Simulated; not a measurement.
## Mo_Si (0) in a 64-atom cell of SiC (F-43m)

Wanted: the geometry of Mo_Si at charge 0 in SiC (F-43m), and the states that it brings. We take a cell of 64 host atoms with 1 Si taken out and 1 Mo put in.

Method: plane-wave PAW DFT, r2SCAN; relaxation and single points of a defect supercell.

**1. The starting structure**

The cell holds 64 atoms: 31 Si, 32 C and 1 Mo. Its edges and angles: a = 8.713 Å, b = 8.713 Å, c = 8.713 Å, α = 90.0°, β = 90.0°, γ = 90.0°. It derives from SiC (space group F-43m). Nearest the centre at fractional (0.500, 0.500, 0.500): Mo57 at 0.00 Å, C31 at 1.89 Å, C46 at 1.89 Å, C53 at 1.89 Å, C8 at 1.89 Å, Si27 at 3.08 Å, Si19 at 3.08 Å, Si12 at 3.08 Å.

Known beforehand: the electronic dielectric constant, 7.06, and the static one, 10.43, computed on the host (DFPT, PBEsol, on the r2SCAN cell), and a cell off the functional's own equilibrium shifts the ionic part.

The cell's shortest repeat is 8.7 Å.

Spin is on, and the cell's moment is fixed at 2 μB.

**2. Relaxing the atoms, r2SCAN**

Each atom starts 0.05 Å or so off its site in a random direction: a symmetric start keeps its symmetry, and would miss off-centre moves and Jahn–Teller distortions. Forces are taken at the zone centre alone. The moment is locked at 2 μB to get this spin state; other moments, where tried, are runs of their own.

The input, q0_M2.relax_smeared/input.yaml:

```yaml
crystal:
  lattice:
    - [8.71259865, 0.0, 0.0]
    - [0.0, 0.0, -8.71259865]
    - [0.0, 8.71259865, 0.0]
  atoms:
    - { symbol: Si, position: [0.0, 0.0, 0.0] }
    - { symbol: Si, position: [0.0, 0.25, 0.25] }
    - { symbol: Si, position: [0.25, 0.0, 0.25] }
    - { symbol: Si, position: [0.25, 0.25, 0.0] }
    - { symbol: C, position: [0.125, 0.125, 0.375] }
    - { symbol: C, position: [0.125, 0.375, 0.125] }
    - { symbol: C, position: [0.375, 0.125, 0.125] }
    - { symbol: C, position: [0.375, 0.375, 0.375] }
    - { symbol: Si, position: [0.0, 0.0, 0.5] }
    - { symbol: Si, position: [0.0, 0.25, 0.75] }
    - { symbol: Si, position: [0.25, 0.0, 0.75] }
    - { symbol: Si, position: [0.25, 0.25, 0.5] }
    - { symbol: C, position: [0.125, 0.125, 0.875] }
    - { symbol: C, position: [0.125, 0.375, 0.625] }
    - { symbol: C, position: [0.375, 0.125, 0.625] }
    - { symbol: C, position: [0.375, 0.375, 0.875] }
    - { symbol: Si, position: [0.0, 0.5, 0.0] }
    - { symbol: Si, position: [0.0, 0.75, 0.25] }
    - { symbol: Si, position: [0.25, 0.5, 0.25] }
    - { symbol: Si, position: [0.25, 0.75, 0.0] }
    - { symbol: C, position: [0.125, 0.625, 0.375] }
    - { symbol: C, position: [0.125, 0.875, 0.125] }
    - { symbol: C, position: [0.375, 0.625, 0.125] }
    - { symbol: C, position: [0.375, 0.875, 0.375] }
    - { symbol: Si, position: [0.0, 0.5, 0.5] }
    - { symbol: Si, position: [0.0, 0.75, 0.75] }
    - { symbol: Si, position: [0.25, 0.5, 0.75] }
    - { symbol: Si, position: [0.25, 0.75, 0.5] }
    - { symbol: C, position: [0.125, 0.625, 0.875] }
    - { symbol: C, position: [0.125, 0.875, 0.625] }
    - { symbol: C, position: [0.375, 0.625, 0.625] }
    - { symbol: C, position: [0.375, 0.875, 0.875] }
    - { symbol: Si, position: [0.5, 0.0, 0.0] }
    - { symbol: Si, position: [0.5, 0.25, 0.25] }
    - { symbol: Si, position: [0.75, 0.0, 0.25] }
    - { symbol: Si, position: [0.75, 0.25, 0.0] }
    - { symbol: C, position: [0.625, 0.125, 0.375] }
    - { symbol: C, position: [0.625, 0.375, 0.125] }
    - { symbol: C, position: [0.875, 0.125, 0.125] }
    - { symbol: C, position: [0.875, 0.375, 0.375] }
    - { symbol: Si, position: [0.5, 0.0, 0.5] }
    - { symbol: Si, position: [0.5, 0.25, 0.75] }
    - { symbol: Si, position: [0.75, 0.0, 0.75] }
    - { symbol: Si, position: [0.75, 0.25, 0.5] }
    - { symbol: C, position: [0.625, 0.125, 0.875] }
    - { symbol: C, position: [0.625, 0.375, 0.625] }
    - { symbol: C, position: [0.875, 0.125, 0.625] }
    - { symbol: C, position: [0.875, 0.375, 0.875] }
    - { symbol: Si, position: [0.5, 0.5, 0.0] }
    - { symbol: Si, position: [0.5, 0.75, 0.25] }
    - { symbol: Si, position: [0.75, 0.5, 0.25] }
    - { symbol: Si, position: [0.75, 0.75, 0.0] }
    - { symbol: C, position: [0.625, 0.625, 0.375] }
    - { symbol: C, position: [0.625, 0.875, 0.125] }
    - { symbol: C, position: [0.875, 0.625, 0.125] }
    - { symbol: C, position: [0.875, 0.875, 0.375] }
    - { symbol: Mo, position: [0.5, 0.5, 0.5], spin: 2.0 }
    - { symbol: Si, position: [0.5, 0.75, 0.75] }
    - { symbol: Si, position: [0.75, 0.5, 0.75] }
    - { symbol: Si, position: [0.75, 0.75, 0.5] }
    - { symbol: C, position: [0.625, 0.625, 0.875] }
    - { symbol: C, position: [0.625, 0.875, 0.625] }
    - { symbol: C, position: [0.875, 0.625, 0.625] }
    - { symbol: C, position: [0.875, 0.875, 0.875] }
  host:
    repeats: [2, 2, 2]
    atoms:
      - { symbol: Si, position: [0.0, 0.0, 0.0] }
      - { symbol: Si, position: [0.0, 0.5, 0.5] }
      # ... 6 more atoms of the perfect host
basis:
  ecutwfc: 500
  xc_grid: 2
hamiltonian:
  xc: r2scan
kpoints:
  mp_grid: { grid: [1, 1, 1] }
magnetization:
  spin_polarized: true
  initial_magnetization: 2
  spin_locking: { lock_magnetization: hard }
scf:
  occupations: { method: fermi_dirac, width: 0.01 }
  max_iter: 80
output:
  forces: true
  charged_corrections:
    epsilon: 7.06
    static_epsilon: 10.43
    defect_position: [0.5, 0.5, 0.5]
relax:
  f_tol: 0.01
  max_steps: 80
  random_displacement: { amplitude: 0.05, seed: 8032 }
checkpoint:
  write: "../q0_M2.relax_smeared.run"
  compress: false
  write_wavefunctions: true
  write_every: 100000
```

Started as:

```sh
> dft run input.yaml --threads 4 --pin off --max-ram 9420MiB --backend cpu --events-out ev --progress --plain --runs-dir out
```

Numbers of over 12 decimals in the logs are rounded to 6 here.

Output:

```text
[... repeated set-up lines and file paths are left out, and long positions are rounded to six places ...]
Warning: This run holds its total moment fixed (magnetization.spin_locking.lock_magnetization: hard) and mixes its density by anderson or broyden (scf.mixing.algorithm, typed or taken by auto). [...]
Engine: dft, aarch64-unknown-linux-gnu
Pseudopotentials: kind: paw
Pseudopotential: Si, paw, valence charge 4, recommended cutoff 500 eV (meta_gga), Si.paw
Pseudopotential: C, paw, valence charge 4, recommended cutoff 500 eV (meta_gga), C.paw
Pseudopotential: Mo, paw, valence charge 14, recommended cutoff 500 eV (meta_gga), Mo.paw
Functional definition: r2SCAN
  parameter k0 = 0.174
  parameter k1 = 0.065
  parameter a1 = 4.9479
  exchange = r2scan_x(k0 = k0, k1 = k1, a1 = a1)
  correlation = r2scan_c
Crystal: 64 atoms, lattice volume = 661.368 Å³
Basis set: ecut = 500 eV, 16831 PW (Γ), exchange–correlation on 128×128×128 points (8 copies of the dense FFT grid, shifted against one another)
Bands: 198, of which v1, the nominal top of the filled ones, is band 133 counted from 1 (132 counted from 0)
Symmetry: 1 space group operations
k-points: 1
Non-local potential: Si, projectors of the file, l = 0: 2, l = 1: 2, l = 2: 2
Non-local potential: C, projectors of the file, l = 0: 2, l = 1: 2, l = 2: 1
Non-local potential: Mo, projectors of the file, l = 0: 3, l = 1: 2, l = 2: 2, l = 3: 1
PAW form: soft (Blöchl's): semilocal exchange-correlation on the pseudo side does not see the compensation charge
PAW frozen core: Si, regenerated for the run's functional (the file was generated under x = pbe(κ = 0.804, μ = 0.219515), c = pbe(β = 0.066725))
PAW frozen core: C, regenerated for the run's functional (the file was generated under x = pbe(κ = 0.804, μ = 0.219515), c = pbe(β = 0.066725))
PAW frozen core: Mo, regenerated for the run's functional (the file was generated under x = pbe(κ = 0.804, μ = 0.219515), c = pbe(β = 0.066725))
PAW one-centre angular grid: Si, 302 points (default); XC on 160 Gauss nodes
PAW one-centre angular grid: C, 302 points (default); XC on 239 of its mesh's 2573 points in the sphere
PAW one-centre angular grid: Mo, 590 points (default); XC on 160 Gauss nodes
Initial density: superposition of atomic densities (chi_scale 0.1, normalization cell)
Starting moments: Σ|m| = 2 μB on 1 of 64 sites
Initial wavefunctions: pseudopotential atomic-orbital guess
Functional: x = r2scan, c = r2scan; τ floored in thin density (d = 2e-4 eV/Å³)
SCF iter   1: F=—  HF=-32887.282831 eV  |F-HF|=—  |Δ(HF+E_count)|=         —  Δρ=7.57e-2 (↑7.57e-2 ↓7.54e-2)  dr2=1.86e2  dr2_τ=5.06e0  dr2_m=2.01e-1  M=2.000 μB ∫|m|=2.214 μB  β_m=1.00  ethr=3.10e-3  ⟨swp⟩=6.0  Hψ=1798  notcnv=0  defer=58
preconditioner: auto → Kerker (q_TF=auto, 2.344 Å⁻¹)  [metal: Δε(μ)=0.016 eV  Ē_g=13.484 eV  σ=0.010 eV  W_gap=0.39  n_scr=146 (ndim 8)  ℏωp=23.2 eV  f_vac=0.000  D(μ)=42.46/eV (n_scr^D=460)]
spin=Collinear: Kerker preconditioning applied to the charge; magnetization (m = ρ↑ − ρ↓) channel mixes plain (no charge-response kernel on spin).
SCF iter   2: F=—  HF=-32856.943733 eV  |F-HF|=—  |Δ(HF+E_count)|=    3.03e1  Δρ=4.86e-2 (↑4.85e-2 ↓4.86e-2)  dr2=7.76e1  dr2_τ=3.67e-1  dr2_m=5.15e-3  M=2.000 μB ∫|m|=2.313 μB  β_m=1.00  ethr=3.10e-3  ⟨swp⟩=3.0  Hψ=742  notcnv=0  defer=116  κ⁻¹=1.0e0(r=1)
SCF iter   3: F=—  HF=-32839.713220 eV  |F-HF|=—  |Δ(HF+E_count)|=    1.72e1  Δρ=1.72e-2 (↑1.72e-2 ↓1.69e-2)  dr2=6.48e0  dr2_τ=3.30e-2  dr2_m=7.13e-3  M=2.000 μB ∫|m|=2.405 μB  β_m=1.00  ethr=3.10e-3  ⟨swp⟩=3.0  Hψ=719  notcnv=0  defer=113  κ⁻¹=8.5e-2(r=2)
SCF iter   4: F=—  HF=-32840.284912 eV  |F-HF|=—  |Δ(HF+E_count)|=   5.72e-1  Δρ=1.16e-2 (↑1.16e-2 ↓1.13e-2)  dr2=2.28e0  dr2_τ=1.27e-2  dr2_m=3.03e-3  M=2.000 μB ∫|m|=2.347 μB  β_m=1.00  ethr=2.44e-3  ⟨swp⟩=3.0  Hψ=677  notcnv=0  defer=113  κ⁻¹=3.3e-3(r=3)
SCF iter   5: F=—  HF=-32841.118757 eV  |F-HF|=—  |Δ(HF+E_count)|=   8.34e-1  Δρ=2.49e-3 (↑2.33e-3 ↓2.49e-3)  dr2=9.71e-2  dr2_τ=4.79e-3  dr2_m=7.44e-3  M=2.000 μB ∫|m|=2.267 μB  β_m=1.00  ethr=8.58e-4  ⟨swp⟩=3.0  Hψ=687  notcnv=0  defer=113  κ⁻¹=5.9e-4(r=4)
SCF iter   6: F=—  HF=-32841.154365 eV  |F-HF|=—  |Δ(HF+E_count)|=         —  Δρ=1.54e-3 (↑1.54e-3 ↓1.46e-3)  dr2=4.30e-2  dr2_τ=5.79e-4  dr2_m=1.48e-3  M=2.000 μB ∫|m|=2.294 μB  β_m=1.00  ethr=3.65e-5  ⟨swp⟩=2.5  Hψ=711  notcnv=0  defer=113
Mixer restart at iter 6: flushing history
SCF iter   7: F=—  HF=-32841.155222 eV  |F-HF|=—  |Δ(HF+E_count)|=   8.57e-4  Δρ=1.29e-3 (↑1.29e-3 ↓1.05e-3)  dr2=2.88e-2  dr2_τ=2.52e-4  dr2_m=5.86e-4  M=2.000 μB ∫|m|=2.305 μB  β_m=1.00  ethr=1.62e-5  ⟨swp⟩=2.0  Hψ=543  notcnv=0  defer=113  κ⁻¹=1.0e0(r=1)
SCF iter   8: F=—  HF=-32841.157726 eV  |F-HF|=—  |Δ(HF+E_count)|=   2.50e-3  Δρ=6.93e-4 (↑6.93e-4 ↓5.85e-4)  dr2=8.18e-3  dr2_τ=6.63e-5  dr2_m=1.56e-4  M=2.000 μB ∫|m|=2.317 μB  β_m=1.00  ethr=1.08e-5  ⟨swp⟩=3.0  Hψ=683  notcnv=0  defer=113  κ⁻¹=4.8e-2(r=2)
SCF iter   9: F=—  HF=-32841.159826 eV  |F-HF|=—  |Δ(HF+E_count)|=   2.10e-3  Δρ=4.87e-4 (↑4.87e-4 ↓3.54e-4)  dr2=3.46e-3  dr2_τ=3.53e-5  dr2_m=2.39e-4  M=2.000 μB ∫|m|=2.308 μB  β_m=1.00  ethr=3.07e-6  ⟨swp⟩=2.5  Hψ=680  notcnv=0  defer=113  κ⁻¹=6.7e-3(r=3)
SCF iter  10: F=—  HF=-32841.160496 eV  |F-HF|=—  |Δ(HF+E_count)|=   6.70e-4  Δρ=3.91e-4 (↑3.91e-4 ↓2.69e-4)  dr2=2.22e-3  dr2_τ=1.57e-5  dr2_m=8.18e-5  M=2.000 μB ∫|m|=2.308 μB  β_m=1.00  ethr=1.30e-6  ⟨swp⟩=2.5  Hψ=674  notcnv=0  defer=113  κ⁻¹=5.3e-3(r=4)
SCF iter  11: F=—  HF=-32841.161094 eV  |F-HF|=—  |Δ(HF+E_count)|=   5.98e-4  Δρ=1.78e-4 (↑1.78e-4 ↓1.77e-4)  dr2=4.50e-4  dr2_τ=4.51e-6  dr2_m=2.21e-5  M=2.000 μB ∫|m|=2.311 μB  β_m=1.00  ethr=8.36e-7  ⟨swp⟩=3.0  Hψ=682  notcnv=0  defer=113  κ⁻¹=1.2e-3(r=5)
SCF iter  12: F=—  HF=-32841.161348 eV  |F-HF|=—  |Δ(HF+E_count)|=   2.54e-4  Δρ=1.35e-4 (↑1.35e-4 ↓8.68e-5)  dr2=2.28e-4  dr2_τ=4.87e-6  dr2_m=2.90e-5  M=2.000 μB ∫|m|=2.307 μB  β_m=1.00  ethr=1.69e-7  ⟨swp⟩=2.0  Hψ=667  notcnv=0  defer=113  κ⁻¹=4.3e-4(r=6)
SCF iter  13: F=—  HF=-32841.161441 eV  |F-HF|=—  |Δ(HF+E_count)|=   9.29e-5  Δρ=6.51e-5 (↑6.51e-5 ↓5.42e-5)  dr2=5.74e-5  dr2_τ=4.27e-7  dr2_m=1.82e-6  M=2.000 μB ∫|m|=2.307 μB  β_m=1.00  ethr=8.58e-8  ⟨swp⟩=2.0  Hψ=667  notcnv=0  defer=113  κ⁻¹=3.2e-4(r=7)
SCF iter  14: F=—  HF=-32841.161469 eV  |F-HF|=—  |Δ(HF+E_count)|=   2.78e-5  Δρ=4.14e-5 (↑4.14e-5 ↓2.15e-5)  dr2=2.02e-5  dr2_τ=2.54e-7  dr2_m=1.79e-6  M=2.000 μB ∫|m|=2.309 μB  β_m=1.00  ethr=2.16e-8  ⟨swp⟩=2.0  Hψ=650  notcnv=0  defer=113  κ⁻¹=2.4e-4(r=8)
[...]
relax step   3: F+E_penalty+E_count = -32844.36099324 eV  Δ(F+E_penalty+E_count) = -6.302e-1 eV  max|allowed force component| = 2.273e-1 eV/Å  Δτ_max = 0.0870 Å  (7 SCF iters, dr2 threshold 1.00e-4 eV, accepted)
relax step   4: F+E_penalty+E_count = -32844.37664530 eV  Δ(F+E_penalty+E_count) = -1.565e-2 eV  max|allowed force component| = 2.203e-2 eV/Å  Δτ_max = 0.0255 Å  (8 SCF iters, dr2 threshold 3.23e-6 eV, accepted)
SCF iter   1: F=—  HF=-32844.375882 eV  |F-HF|=—  |Δ(HF+E_count)|=         —  Δρ=7.51e-5 (↑7.51e-5 ↓6.72e-5)  dr2=1.34e-4  dr2_τ=6.55e-5  dr2_m=9.49e-6  M=2.000 μB ∫|m|=2.277 μB  β_m=1.00  ethr=7.35e-7  ⟨swp⟩=4.5  Hψ=962  notcnv=0  defer=117
SCF iter   2: F=—  HF=-32844.376806 eV  |F-HF|=—  |Δ(HF+E_count)|=   9.24e-4  Δρ=4.51e-5 (↑4.51e-5 ↓4.34e-5)  dr2=6.23e-5  dr2_τ=1.99e-7  dr2_m=3.04e-7  M=2.000 μB ∫|m|=2.277 μB  β_m=1.00  ethr=5.03e-8  ⟨swp⟩=2.0  Hψ=719  notcnv=0  defer=117  κ⁻¹=1.0e0(r=1)
SCF iter   3: F=—  HF=-32844.376798 eV  |F-HF|=—  |Δ(HF+E_count)|=   7.47e-6  Δρ=2.49e-5 (↑2.45e-5 ↓2.49e-5)  dr2=1.54e-5  dr2_τ=8.21e-8  dr2_m=3.10e-8  M=2.000 μB ∫|m|=2.277 μB  β_m=1.00  ethr=2.34e-8  ⟨swp⟩=1.5  Hψ=425  notcnv=0  defer=117  κ⁻¹=1.5e-1(r=2)
SCF iter   4: F=—  HF=-32844.376798 eV  |F-HF|=—  |Δ(HF+E_count)|=   6.71e-7  Δρ=9.39e-6 (↑8.83e-6 ↓9.39e-6)  dr2=1.56e-6  dr2_τ=1.29e-8  dr2_m=2.05e-8  M=2.000 μB ∫|m|=2.277 μB  β_m=1.00  ethr=5.80e-9  ⟨swp⟩=3.0  Hψ=661  notcnv=0  defer=117  κ⁻¹=5.0e-3(r=3)
SCF iter   5: F=—  HF=-32844.376798 eV  |F-HF|=—  |Δ(HF+E_count)|=   4.70e-7  Δρ=4.19e-6 (↑4.19e-6 ↓4.08e-6)  dr2=3.25e-7  dr2_τ=2.03e-9  dr2_m=2.31e-9  M=2.000 μB ∫|m|=2.276 μB  β_m=1.00  ethr=5.85e-10  ⟨swp⟩=2.0  Hψ=659  notcnv=0  defer=117  κ⁻¹=1.1e-3(r=4)
SCF iter   6: F=—  HF=-32844.376798 eV  |F-HF|=—  |Δ(HF+E_count)|=   1.25e-7  Δρ=1.58e-6 (↑1.53e-6 ↓1.58e-6)  dr2=4.50e-8  dr2_τ=3.89e-10  dr2_m=1.39e-9  M=2.000 μB ∫|m|=2.276 μB  β_m=1.00  ethr=1.22e-10  ⟨swp⟩=2.0  Hψ=659  notcnv=0  defer=117  κ⁻¹=1.4e-4(r=5)
SCF iter   7: F=-32844.376798 eV  HF=-32844.376798 eV  |F-HF|=7.57e-10  |Δ(HF+E_count)|=   1.55e-8  Δρ=6.08e-7 (↑5.97e-7 ↓6.08e-7)  dr2=7.09e-9  dr2_τ=8.29e-11  dr2_m=1.41e-10  M=2.000 μB ∫|m|=2.276 μB  ethr=1.69e-11  ⟨swp⟩=2.0  Hψ=1068  notcnv=0
SCF 5 converged in 7 iterations: F = -32844.376798 eV  dr2 = 7.09e-9
relax step   5: F+E_penalty+E_count = -32844.37679814 eV  Δ(F+E_penalty+E_count) = -1.528e-4 eV  max|allowed force component| = 1.701e-3 eV/Å  Δτ_max = 0.0014 Å  (7 SCF iters, accepted)
NSCF: frozen V_eff on 1 k-points
the band table was solved once a step of the walk had ended and its energy, with any forces and stress, was formed, with the checks that follow a solve (2046 applications of the Hamiltonian). They found nothing against the state; [...]
iter 1 solved again at ethr=2.70e-12 eV; its pass at ethr=3.10e-3 eV (dr2=7.19e-9 eV) is discarded
SCF iter   1: F=—  HF=-32844.376798 eV  |F-HF|=—  |Δ(HF+E_count)|=         —  Δρ=6.08e-7 (↑6.00e-7 ↓6.08e-7)  dr2=6.98e-9  dr2_τ=8.61e-11  dr2_m=1.42e-10  M=2.000 μB ∫|m|=2.276 μB  β_m=1.00  ethr=2.70e-12  ⟨swp⟩=2.5  Hψ=1316  notcnv=0
SCF iter   2: F=-32844.376798 eV  HF=-32844.376798 eV  |F-HF|=9.39e-10  |Δ(HF+E_count)|=   1.12e-9  Δρ=4.34e-7 (↑4.27e-7 ↓4.34e-7)  dr2=3.44e-9  dr2_τ=3.92e-11  dr2_m=9.41e-12  M=2.000 μB ∫|m|=2.276 μB  ethr=2.63e-12  ⟨swp⟩=2.0  Hψ=807  notcnv=0
SCF 6 converged in 2 iterations: F = -32844.376798 eV  dr2 = 3.44e-9
NSCF: frozen V_eff on 1 k-points
the band table was solved once a step of the walk had ended and its energy, with any forces and stress, was formed, with the checks that follow a solve (1457 applications of the Hamiltonian). They found nothing against the state; [...]
SCF converged after 2 iterations
Stability not checked: this state was not tested for a lower state beside it, because the mixer in use, unlike msr1, does not test its closes by its own steps (another_mixer; see scf.mixing.algorithm and scf.lower_state_search)
Magnetization: 2.0000 μB (134.0000 up, 132.0000 down)
Absolute magnetization: 2.2806 μB (∫|ρ↑−ρ↓|, with the PAW one-centre terms)
Spin contamination: 0.0132 ħ² per cell (⟨S²⟩ above its minimum at these occupations)
Per-site moments (μB) at R_I (Å): [(1.2703149533308557e-5, 0.776562), (0.000255116, 0.776737), (0.000254756, 0.776729), [... 61 left out ...]
Free energy (F): -32844.376798 eV
Harris-Foulkes:  -32844.376798 eV  (|F-HF|=9.39e-10)
Internal energy: -32844.376798 eV  (E = F + TS)
E sigma→0 (E₀):  -32844.376798 eV
Fermi energy:    11.047727 (↑ 11.048015, ↓ 10.478847) eV
--- Per-component energies (eV) ---
  E_band       = 674.312794
  E_kinetic    = 4777.918403
  E_local      = -4941.391053  (includes V_loc(G=0)·N_el)
  E_nonlocal   = 1733.543605
  E_hartree    = 1678.464454
  E_xc         = -3373.169492
  E_vxc        = -4005.967786  (∫ρ·V_xc dr)
  E_paw        = -22551.018270  (= ΣΔE_a)
  E_vpaw       = -439.729644  (= ΣTr[D̂ρ^β])
  E_aug_tail   = 0.000274  (compensation charges beyond the density's cutoff)
  E_vtau       = 193.009406  (kinetic-family band-sum trace: ∫τ·v_τ [+ j·A + Jᵃ·Aᵃ] dr)
  E_ewald      = -10165.341333
  E_core_change = -3.383386  (= ΣΔE_core)
  E_smearing   = -0.000000  (= −TS)
  E_closure    = 0.000000  (closes the sum)
  Σ components = -32844.376798   (vs F -32844.376798, Δ=0.00e0)
--- Forces (eV/Å), atoms counted from 1 ---
  atom   1  Si    -0.00053024     0.00007297     0.00005772
  atom   2  Si    -0.00036599    -0.00031740     0.00062411
  [... 5 atoms left out ...]
  atom   8  C      0.00022194    -0.00040964    -0.00051077
  [... 3 atoms left out ...]
  atom  12  Si     0.00094475     0.00007962    -0.00051420
  [... 6 atoms left out ...]
  atom  19  Si     0.00037520     0.00050037     0.00112690
  [... 7 atoms left out ...]
  atom  27  Si     0.00038907    -0.00056167    -0.00027712
  [... 3 atoms left out ...]
  atom  31  C      0.00022486    -0.00014667     0.00037515
  [... 10 atoms left out ...]
  atom  42  Si    -0.00168285    -0.00015352     0.00085732
  [... 1 atom left out ...]
  atom  44  Si     0.00036073    -0.00062558     0.00082057
  [... 1 atom left out ...]
  atom  46  C     -0.00044735     0.00103990    -0.00001629
  [... 6 atoms left out ...]
  atom  53  C     -0.00056884    -0.00069107     0.00014121
  [... 3 atoms left out ...]
  atom  57  Mo     0.00017699    -0.00109897    -0.00018173
  [... 7 atoms left out ...]
  max |Σ_I F_I| component: 1.13e-3 eV/Å
--- Band table (eV) ---
  k-point 0 ↑: bands = ["-52.1146", "-25.7386", "-25.7385", "-25.7385", [... 190 left out ...] "19.0875", "19.2012", "19.2012", "19.2013"]
  k-point 0 ↓: bands = ["-50.8478", "-24.2994", "-24.2993", "-24.2992", [... 190 left out ...] "19.1310", "19.2346", "19.2347", "19.2347"]
--- Relaxed structure (5 steps of the walk, 5 accepted, 0 SCFs on fresh bases) ---
  F+E_penalty+E_count = -32844.37679814 eV   max|allowed force component| = 1.701e-3 eV/Å
  atoms:
    - { symbol: Si, position: [-0.000245, 0.000118, 0.000225] }
    - { symbol: Si, position: [-0.000283, 0.249682, 0.249785] }
    [... 5 atoms left out ...]
    - { symbol: C, position: [0.364835, 0.365211, 0.365319] }
    [... 3 atoms left out ...]
    - { symbol: Si, position: [0.247240, 0.247610, 0.500553] }
    [... 6 atoms left out ...]
    - { symbol: Si, position: [0.247245, 0.500454, 0.247717] }
    [... 7 atoms left out ...]
    - { symbol: Si, position: [0.247240, 0.499790, 0.752732] }
    [... 3 atoms left out ...]
    - { symbol: C, position: [0.364830, 0.635030, 0.635133] }
    [... 10 atoms left out ...]
    - { symbol: Si, position: [0.499435, 0.247619, 0.752725] }
    [... 1 atom left out ...]
    - { symbol: Si, position: [0.752255, 0.247617, 0.499896] }
    [... 1 atom left out ...]
    - { symbol: C, position: [0.634664, 0.365214, 0.635123] }
    [... 6 atoms left out ...]
    - { symbol: C, position: [0.634662, 0.635023, 0.365326] }
    [... 3 atoms left out ...]
    - { symbol: Mo, position: [0.499739, 0.500120, 0.500231] }
    [... 7 atoms left out ...]
```

The job ended after 1.7 min (4 threads of Arm Neoverse V1, shared host; peak memory 1.5 GiB; 6.7 min of CPU time).

Relaxation path:

| step | energy less that of the first step (eV) | largest force component (eV/Å) |
| --- | --- | --- |
| 1 | 0.0000 | 4.0897 |
| 2 | -2.5693 | 1.5631 |
| 3 | -3.1995 | 0.2273 |
| 4 | -3.2152 | 0.0220 |
| 5 | -3.2153 | 0.0017 |

The atoms that moved most (Å, from the sites as typed, ahead of the random displacement, the mean shift of all atoms taken out):

| atom | dx | dy | dz | length |
| --- | --- | --- | --- | --- |
| C31 | -0.086 | 0.086 | -0.086 | 0.150 |
| C8 | -0.086 | -0.086 | 0.086 | 0.150 |
| C46 | 0.086 | 0.086 | 0.086 | 0.149 |
| C53 | 0.086 | -0.086 | -0.086 | 0.149 |
| Si12 | -0.022 | 0.003 | 0.022 | 0.031 |
| Si27 | -0.022 | 0.022 | 0.003 | 0.031 |
| Si28 | -0.022 | -0.003 | -0.022 | 0.031 |
| Si60 | 0.022 | 0.003 | -0.022 | 0.031 |

The largest force component ends at 0.0017 eV/Å, within the tolerance of 0.01 eV/Å. The energy fell by 3.22 eV, counted from the randomly displaced start.

Neighbours of Mo57 at the end:

| atom | distance (Å) |
| --- | --- |
| C31 | 2.036 |
| C46 | 2.036 |
| C8 | 2.036 |
| C53 | 2.036 |
| Si42 | 3.111 |
| Si58 | 3.111 |
| Si27 | 3.111 |
| Si28 | 3.111 |
| Si59 | 3.111 |
| Si50 | 3.111 |
| Si19 | 3.111 |
| Si12 | 3.111 |
| Si34 | 3.111 |
| Si44 | 3.111 |
| Si60 | 3.111 |
| Si51 | 3.111 |

(Part 1 of 3 ends here.)

[Logs are printed without paths, hosts, clocks, repeated set-up lines and the standing remarks that a program may print on its own settings, such as how far it seeks lower states.]

[Hosts, paths, dates, database ids (printed as entryN), source tags and the programs' standing remarks are cut or masked in the printed files.]

[A defect's name tells the site on which it was built; relaxed atoms can leave that site.]

[For some hosts the program warned that the k-mesh of the response run may be too coarse for force constants and the static dielectric constant; such warnings are not shown here.]
